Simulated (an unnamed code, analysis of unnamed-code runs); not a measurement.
# Hyperfine coupling of the H centre (neutral interstitial F) in CaF2 (PBE0)

Subject: H centre (neutral interstitial F) in CaF2. Wanted: its hyperfine coupling, in one set-up (PBE0, 96-site cell, PBE lattice, 420 eV, k: the zone centre alone, relaxed with the hybrid). The model is a cell of 96 host atoms with 1 F put in. The isotropic coupling follows from the spin density at the nucleus, the nuclear g-factor and the total spin. Exact exchange opens the gap, stiffens bonds and lessens the self-interaction error, at many times the cost.

Measured beforehand: 19F on the interstitial side, contact part, printed as 230 G: 644.6 MHz, by EPR (spin resonance) (quoted in “Geometry and charge distribution of H centres in the fluorite structure”, 1981, S Parker, K S Song, C R A Catlow and A M Stoneham, quoting earlier work (1974)). 19F on the lattice side, contact part, printed as 221 G: 619.4 MHz, by EPR (spin resonance) (quoted in “Geometry and charge distribution of H centres in the fluorite structure”, 1981, S Parker, K S Song, C R A Catlow and A M Stoneham, quoting earlier work (1974)). The runs below try to reproduce this.

Program: the unnamed code. Level of theory: plane-wave PAW DFT, PBE0; relaxation of all atoms of a defect supercell. Results are calculated unless marked as measured.

In doubt: the hybrid run may have settled on a false gap or state (step 2), so the values of those runs are not to be relied on.

### 1. The starting structure

The cell holds 97 atoms: 32 Ca and 65 F. Cell: a = 11.021 Å, b = 11.021 Å, c = 11.021 Å, α = 90.0°, β = 90.0°, γ = 90.0°. It derives from CaF2 (space group Fm-3m). Nearest the centre at fractional (0.333, 0.333, 0.333): F97 at 0.81 Å, F12 at 1.16 Å, Ca50 at 2.25 Å, Ca27 at 2.25 Å, Ca16 at 2.25 Å, F6 at 2.38 Å, F7 at 2.38 Å, F8 at 2.38 Å.

The host's primitive cell comes from a first run (plane-wave PAW DFT, PBE; relaxation of the host's cell and atoms): vectors of 3.896, 3.896 and 3.896 Å. That is 13.94 Å³ an atom, 2.7 % over the diffraction cell's volume. The supercell is built on it.

### 2. Relaxation, charge 0

Every later number rests on the structure around the defect, so the atoms are relaxed at the host's lattice first.

File relax/input.yaml:

```yaml
relax:
  f_tol: 0.02
  max_steps: 80
  escape_saddle: false
crystal:
  lattice:
    - [11.02087307, 0.0, 0.0]
    - [0.0, 11.02087307, 0.0]
    - [0.0, 0.0, 11.02087307]
  atoms:
    - { symbol: Ca, position: [0.0, 0.0, 0.0] }
    - { symbol: Ca, position: [0.0, 0.25, 0.25] }
    - { symbol: Ca, position: [0.25, 0.0, 0.25] }
    - { symbol: Ca, position: [0.25, 0.25, 0.0] }
    - { symbol: F, position: [0.125, 0.125, 0.125] }
    - { symbol: F, position: [0.125, 0.375, 0.375] }
    - { symbol: F, position: [0.375, 0.125, 0.375] }
    - { symbol: F, position: [0.375, 0.375, 0.125] }
    - { symbol: F, position: [0.125, 0.125, 0.375] }
    - { symbol: F, position: [0.125, 0.375, 0.125] }
    - { symbol: F, position: [0.375, 0.125, 0.125] }
    - { symbol: F, position: [0.39333793, 0.39333793, 0.39333793] }
[... 3 atom lines left out ...]
    - { symbol: Ca, position: [0.25, 0.25, 0.5] }
    - { symbol: F, position: [0.125, 0.125, 0.625] }
[... 2 atom lines left out ...]
    - { symbol: F, position: [0.375, 0.375, 0.625] }
[... 1 atom line left out ...]
    - { symbol: F, position: [0.125, 0.375, 0.625] }
    - { symbol: F, position: [0.375, 0.125, 0.625] }
    - { symbol: F, position: [0.375, 0.375, 0.875] }
[... 2 atom lines left out ...]
    - { symbol: Ca, position: [0.25, 0.5, 0.25] }
[... 1 atom line left out ...]
    - { symbol: F, position: [0.125, 0.625, 0.125] }
[... 1 atom line left out ...]
    - { symbol: F, position: [0.375, 0.625, 0.375] }
[... 1 atom line left out ...]
    - { symbol: F, position: [0.125, 0.625, 0.375] }
[... 1 atom line left out ...]
    - { symbol: F, position: [0.375, 0.625, 0.125] }
    - { symbol: F, position: [0.375, 0.875, 0.375] }
    - { symbol: Ca, position: [0.0, 0.5, 0.5] }
[... 1 atom line left out ...]
    - { symbol: Ca, position: [0.25, 0.5, 0.75] }
    - { symbol: Ca, position: [0.25, 0.75, 0.5] }
    - { symbol: F, position: [0.125, 0.625, 0.625] }
[... 5 atom lines left out ...]
    - { symbol: F, position: [0.375, 0.625, 0.625] }
[... 2 atom lines left out ...]
    - { symbol: Ca, position: [0.5, 0.25, 0.25] }
[... 2 atom lines left out ...]
    - { symbol: F, position: [0.625, 0.125, 0.125] }
    - { symbol: F, position: [0.625, 0.375, 0.375] }
[... 2 atom lines left out ...]
    - { symbol: F, position: [0.625, 0.125, 0.375] }
    - { symbol: F, position: [0.625, 0.375, 0.125] }
[... 1 atom line left out ...]
    - { symbol: F, position: [0.875, 0.375, 0.375] }
    - { symbol: Ca, position: [0.5, 0.0, 0.5] }
    - { symbol: Ca, position: [0.5, 0.25, 0.75] }
[... 1 atom line left out ...]
    - { symbol: Ca, position: [0.75, 0.25, 0.5] }
[... 5 atom lines left out ...]
    - { symbol: F, position: [0.625, 0.375, 0.625] }
[... 2 atom lines left out ...]
    - { symbol: Ca, position: [0.5, 0.5, 0.0] }
    - { symbol: Ca, position: [0.5, 0.75, 0.25] }
    - { symbol: Ca, position: [0.75, 0.5, 0.25] }
[... 1 atom line left out ...]
    - { symbol: F, position: [0.625, 0.625, 0.125] }
[... 3 atom lines left out ...]
    - { symbol: F, position: [0.625, 0.625, 0.375] }
[... 3 atom lines left out ...]
    - { symbol: Ca, position: [0.5, 0.5, 0.5] }
[... 11 atom lines left out ...]
    - { symbol: F, position: [0.290438, 0.290438, 0.290438] }
basis:
  ecutwfc: 420
  xc_grid: 2
hamiltonian:
  xc: pbe0
kpoints:
  mp_grid: { grid: [1, 1, 1] }
magnetization:
  spin_polarized: true
  initial_magnetization: 1
  spin_locking: { lock_magnetization: hard }
scf:
  occupations: { method: fermi_dirac, width: 0.01 }
  max_iter: 120
output:
  forces: true
checkpoint:
  write: "../relax.run"
  compress: false
  write_wavefunctions: true
  write_every: 100000
```

The run is started by

```bash
$ dft run input.yaml --threads 32 --pin off --max-ram 131891MiB --backend cuda --events-out ev --progress --plain --runs-dir out
```

Numbers of over 12 decimals in the logs are rounded to 6 here.

Log:

```text
Engine: dft, aarch64-unknown-linux-gnu
[...]
Pseudopotential: Ca, paw, valence charge 10, recommended cutoff 420 eV (normal), Ca.paw
Pseudopotential: F, paw, valence charge 7, recommended cutoff 420 eV (normal), F.paw
Functional definition: PBE0
[...]
Crystal: 97 atoms, lattice volume = 1338.591 Å³
Basis set: ecut = 420 eV, 26145 PW (Γ), exchange–correlation on 150×150×150 points (8 copies of the dense FFT grid, shifted against one another)
Bands: 485, of which v1, the nominal top of the filled ones, is band 388 counted from 1 (387 counted from 0)
[...]
Space group: R3m (ITA 160), of the structure as read, at distance tolerance 1.1e-4 Å
[...]
k-points: 1
[...]
Functional: x = pbe(κ = 0.804, μ = 0.219515), c = pbe(β = 0.066725), warm-up for x = 0.75 pbe(κ = 0.804, μ = 0.219515) + 0.25 exact, c = pbe(β = 0.066725)
[...]
relax step   7: F+E_penalty+E_count = -110910.75769148 eV  Δ(F+E_penalty+E_count) = -6.708e-3 eV  max|allowed force component| = 1.192e-2 eV/Å  Δτ_max = 0.0258 Å  (16 SCF iters, accepted)
hybrid SCF converged: 3 outer / 16 inner (+0 warm-up), last move |dexx| = 3.81e-9 eV, tail = 1.64e-8 eV
Magnetization: 1.0000 μB (388.0000 up, 387.0000 down)
Absolute magnetization: 1.1371 μB (∫|ρ↑−ρ↓|, with the PAW one-centre terms)
[...]
Free energy (F): -110910.757691 eV
[...]
Fermi energy:    3.194513 (↑ 6.128032, ↓ 3.191685) eV
--- Per-component energies (eV) ---
[...]
--- Forces (eV/Å), atoms counted from 1 ---
[...]
--- Band table (eV) ---
[...]
--- Relaxed structure (7 steps of the walk, 6 accepted, 0 SCFs on fresh bases) ---
[...]
```

Elapsed: 61 s, on 1 × NVIDIA GB200 with 32 threads of Arm Neoverse V2, shared host; peak memory 2.6 GiB; 2.7 min of CPU time.

Relaxation path:

```tsv
step	energy less that of the first step (eV)	largest force component (eV/Å)
1	0.0000	1.5535
2	-0.5137	0.7918
3	-0.6267	0.8746
4	-0.7574	0.3645
5	-0.8022	0.0934
6	-0.7726	0.2246
7	-0.8089	0.0119
```

Relaxation step 6 was tried and not accepted.

The atoms that moved most (Å):

```tsv
atom	dx	dy	dz	length
F12	-0.237	-0.237	-0.237	0.410
F97	-0.207	-0.207	-0.207	0.359
F6	-0.134	0.081	0.081	0.177
F7	0.081	-0.134	0.081	0.177
F8	0.081	0.081	-0.134	0.177
Ca85	0.054	0.054	0.054	0.093
F31	0.009	-0.090	0.009	0.091
F20	0.009	0.009	-0.090	0.091
```

Neighbours of F97 at the end:

```tsv
atom	distance (Å)
F12	1.913
F6	2.458
F7	2.458
F8	2.458
Ca16	2.569
Ca50	2.569
Ca27	2.569
F11	2.619
F10	2.619
F9	2.619
```

Numbers from this step:

* free energy: -110910.7577 eV
* total moment: 1 μB
* integral of the absolute spin density: 1.137 μB
* spin contamination: 0.005422

The relaxation ends 8.3 meV an atom lower, with a largest force component of 0.012 eV/Å.

### 3. Contact spin densities

The relaxed structure is kept, and the final numbers are taken at the final level and k-points.

This step: plane-wave PAW DFT, PBE0; single point of a defect supercell.

File point/input.yaml:

```yaml
crystal:
  lattice:
    - [11.02087307, 0.0, 0.0]
    - [0.0, 11.02087307, 0.0]
    - [0.0, 0.0, 11.02087307]
  atoms:
    - { symbol: Ca, position: [0.001733964, 0.001733964, 0.001733964] }
    - { symbol: Ca, position: [0.000632915, 0.252209691, 0.252209691] }
[... 3 atom lines left out ...]
    - { symbol: F, position: [0.112813088, 0.382370252, 0.382370252] }
    - { symbol: F, position: [0.382370252, 0.112813088, 0.382370252] }
    - { symbol: F, position: [0.382370252, 0.382370252, 0.112813088] }
[... 3 atom lines left out ...]
    - { symbol: F, position: [0.371837892, 0.371837892, 0.371837892] }
[... 3 atom lines left out ...]
    - { symbol: Ca, position: [0.245113408, 0.245113408, 0.501691122] }
[... 3 atom lines left out ...]
    - { symbol: F, position: [0.37585322, 0.37585322, 0.616820019] }
[... 6 atom lines left out ...]
    - { symbol: Ca, position: [0.245113408, 0.501691122, 0.245113408] }
[... 3 atom lines left out ...]
    - { symbol: F, position: [0.37585322, 0.616820019, 0.37585322] }
[... 18 atom lines left out ...]
    - { symbol: Ca, position: [0.501691122, 0.245113408, 0.245113408] }
[... 3 atom lines left out ...]
    - { symbol: F, position: [0.616820019, 0.37585322, 0.37585322] }
[... 30 atom lines left out ...]
    - { symbol: Ca, position: [0.504858101, 0.504858101, 0.504858101] }
[... 11 atom lines left out ...]
    - { symbol: F, position: [0.271615633, 0.271615633, 0.271615633] }
basis:
  ecutwfc: 420
  xc_grid: 2
hamiltonian:
  xc: pbe0
kpoints:
  mp_grid: { grid: [1, 1, 1] }
magnetization:
  spin_polarized: true
  initial_magnetization: 1
  spin_locking: { lock_magnetization: hard }
scf:
  occupations: { method: fermi_dirac, width: 0.01 }
  max_iter: 120
output:
  forces: true
  efg: {}
  eigenvalues: true
checkpoint:
  read: "../relax.run"
```

Log:

```text
[...]
Crystal: 97 atoms, lattice volume = 1338.591 Å³
Basis set: ecut = 420 eV, 26145 PW (Γ), exchange–correlation on 150×150×150 points (8 copies of the dense FFT grid, shifted against one another)
Bands: 485, of which v1, the nominal top of the filled ones, is band 388 counted from 1 (387 counted from 0)
[...]
k-points: 1
[...]
SCF iter   1: F=—  HF=-110910.757691 eV  |Δ(HF+E_count)|=         —  Δρ=5.96e-7 (↑5.76e-7 ↓5.96e-7)  dr2=6.82e-9  dr2_m=4.05e-10  M=1.000 μB ∫|m|=1.134 μB sched 1.00e-12)  Hψ=4378
[...]
hybrid outer 2: dexx = +8.944e-11 eV, tail = 6.20e-11 eV, Δε = 6.87e-6 eV (about 6.87e-6 eV left of the loop's levels), ΔF = 3.11e-5 eV/Å (tail 1.72e-4)
[...]
Magnetization: 1.0000 μB (388.0000 up, 387.0000 down)
Absolute magnetization: 1.1371 μB (∫|ρ↑−ρ↓|, with the PAW one-centre terms)
[...]
Free energy (F): -110910.757691 eV
[...]
Fermi energy:    3.194517 (↑ 6.128032, ↓ 3.191689) eV
[...]
--- Forces (eV/Å), atoms counted from 1 ---
[...]
--- PAW observables at the nuclei: V_zz in 10²¹ V/m², potentials from the cell's mean, atoms counted from 1 ---
[...]
--- Band table (eV) ---
[...]
```

It took 11 s on 1 × NVIDIA GB200 with 32 threads; peak memory 2.7 GiB.

This step gave:

* free energy: -110910.7577 eV
* total moment: 1 μB
* integral of the absolute spin density: 1.137 μB
* spin contamination: 0.005422

The largest moments in the atoms' spheres: F97 0.60, F12 0.34, F5 0.01, F9 0.00, F11 0.00, F10 0.00 μB.

Contact couplings A = (2/3) μ0 ge μB gN μN ρs / (2S h), for each element's most abundant magnetic isotope:

```tsv
atom	isotope	distance from the centre (Å)	contact spin density (e/Å³)	A (MHz)
F12	19F	0.75	0.926	577.1
F97	19F	1.17	0.687	428.2
F5	19F	3.92	0.0294	18.3
F6	19F	2.54	-0.0152	-9.4
F7	19F	2.54	-0.0152	-9.4
F8	19F	2.54	-0.0152	-9.4
F20	19F	3.20	0.00703	4.4
F31	19F	3.20	0.00703	4.4
F54	19F	3.20	0.00703	4.4
F9	19F	3.33	0.00622	3.9
```

### 4. What came out

```json
{"19F on the interstitial side, contact part": "428.2 MHz", "19F on the lattice side, contact part": "577.1 MHz", "integral of the absolute spin density": "1.14 μB", "time of the whole chain": "74 s on 32 threads and a graphics card"}
```

What this shows: 19F on the interstitial side, contact part: computed 428.2 MHz, measured 644.6 MHz; 216.4 MHz (34 %) below the measurement. 19F on the lattice side, contact part: computed 577.1 MHz, measured 619.4 MHz; 42.3 MHz (7 %) below the measurement. Only the isotropic (Fermi contact) part is computed, with core polarisation; no vibrational averaging. Limits: the zone centre alone is a coarse sampling for this cell.

[Logs are printed without paths, hosts, clocks, repeated set-up lines and the standing remarks that a program may print on its own settings, such as how far it seeks lower states.]

[Hosts, paths, dates, database ids (printed as entryN), source tags and the programs' standing remarks are cut or masked in the printed files.]

[For some hosts the program warned that the k-mesh of the response run may be too coarse for force constants and the static dielectric constant; such warnings are not shown here.]
